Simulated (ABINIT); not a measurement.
An input for ABINIT 10.8.3 (NaHO (P4/nmm)):

```
acell 3*1.0 Angstrom
rprim 
  4.410346716200 0.000000000000 0.000000000000
  0.000000000000 4.410346716200 0.000000000000
  0.000000000000 0.000000000000 3.215392708200
ntypat 3
znucl 11 1 8
natom 6
typat 1 1 2 2 3 3
xred 
  0.000000000000 0.000000000000 0.000000000000
  0.500000000000 0.500000000000 0.000000000000
  0.000000000000 0.500000000000 0.535675870000
  0.500000000000 0.000000000000 0.464324130000
  0.000000000000 0.500000000000 0.235235840000
  0.500000000000 0.000000000000 0.764764160000
pp_dirpath "pseudos"
pseudos "Na.upf, H.upf, O.upf"
ecut 38
ngkpt 2 2 4
nshiftk 1
shiftk 0 0 0
kptopt 1
chksymbreak 0
istwfk *1
occopt 1
irdwfk 1
optdriver 4
nband 57
gwcalctyp 10
ecutsigx 38
symsigma 1
nkptgw 9
kptgw 
  0.0000000000 0.0000000000 0.0000000000
  0.5000000000 0.0000000000 0.0000000000
  0.5000000000 0.5000000000 0.0000000000
  0.0000000000 0.0000000000 0.2500000000
  0.5000000000 0.0000000000 0.2500000000
  0.5000000000 0.5000000000 0.2500000000
  0.0000000000 0.0000000000 0.5000000000
  0.5000000000 0.0000000000 0.5000000000
  0.5000000000 0.5000000000 0.5000000000
bdgw 
  11 26
  11 26
  11 26
  11 26
  11 26
  11 26
  11 26
  11 26
  11 26
ecuteps 3.9
irdscr 1
ppmodel 1
irdqps 1
indata_prefix "in"
outdata_prefix "out"
tmpdata_prefix "tmp"
```

```sh
OMP_NUM_THREADS=1 mpirun -n 4 abinit run.abi > log
```

How long will it take on 4 MPI ranks of Intel Xeon Platinum 8259CL at 2.50GHz (Skylake/Cascade Lake), shared host, and how much memory?

It took 73 s; on shared hardware allow 36 s to 2.4 min. Peak host memory was 1.4 GiB.

[Paths, hosts, dates, memory and timing lines, banners, echoed tables and standing remarks are left out of the program output.]

[Logs are printed without paths, hosts, clocks, repeated set-up lines and the standing remarks that a program may print on its own settings, such as how far it seeks lower states.]

[Runs of the session that timed out or met a known fault of the program may be left out.]

[Hosts, paths, dates, database ids (printed as entryN), source tags and the programs' standing remarks are cut or masked in the printed files.]

[G0W0 gaps are taken among the corrected bands and points alone; a level outside them can change the order at an edge.]

[Where the unnamed code stands beside ABINIT at settings called matched, ABINIT's density can come from a denser mesh and the files from another edition; pairs whose starting gaps differed by over 0.03 eV were left out, so agreement reads better than it is.]
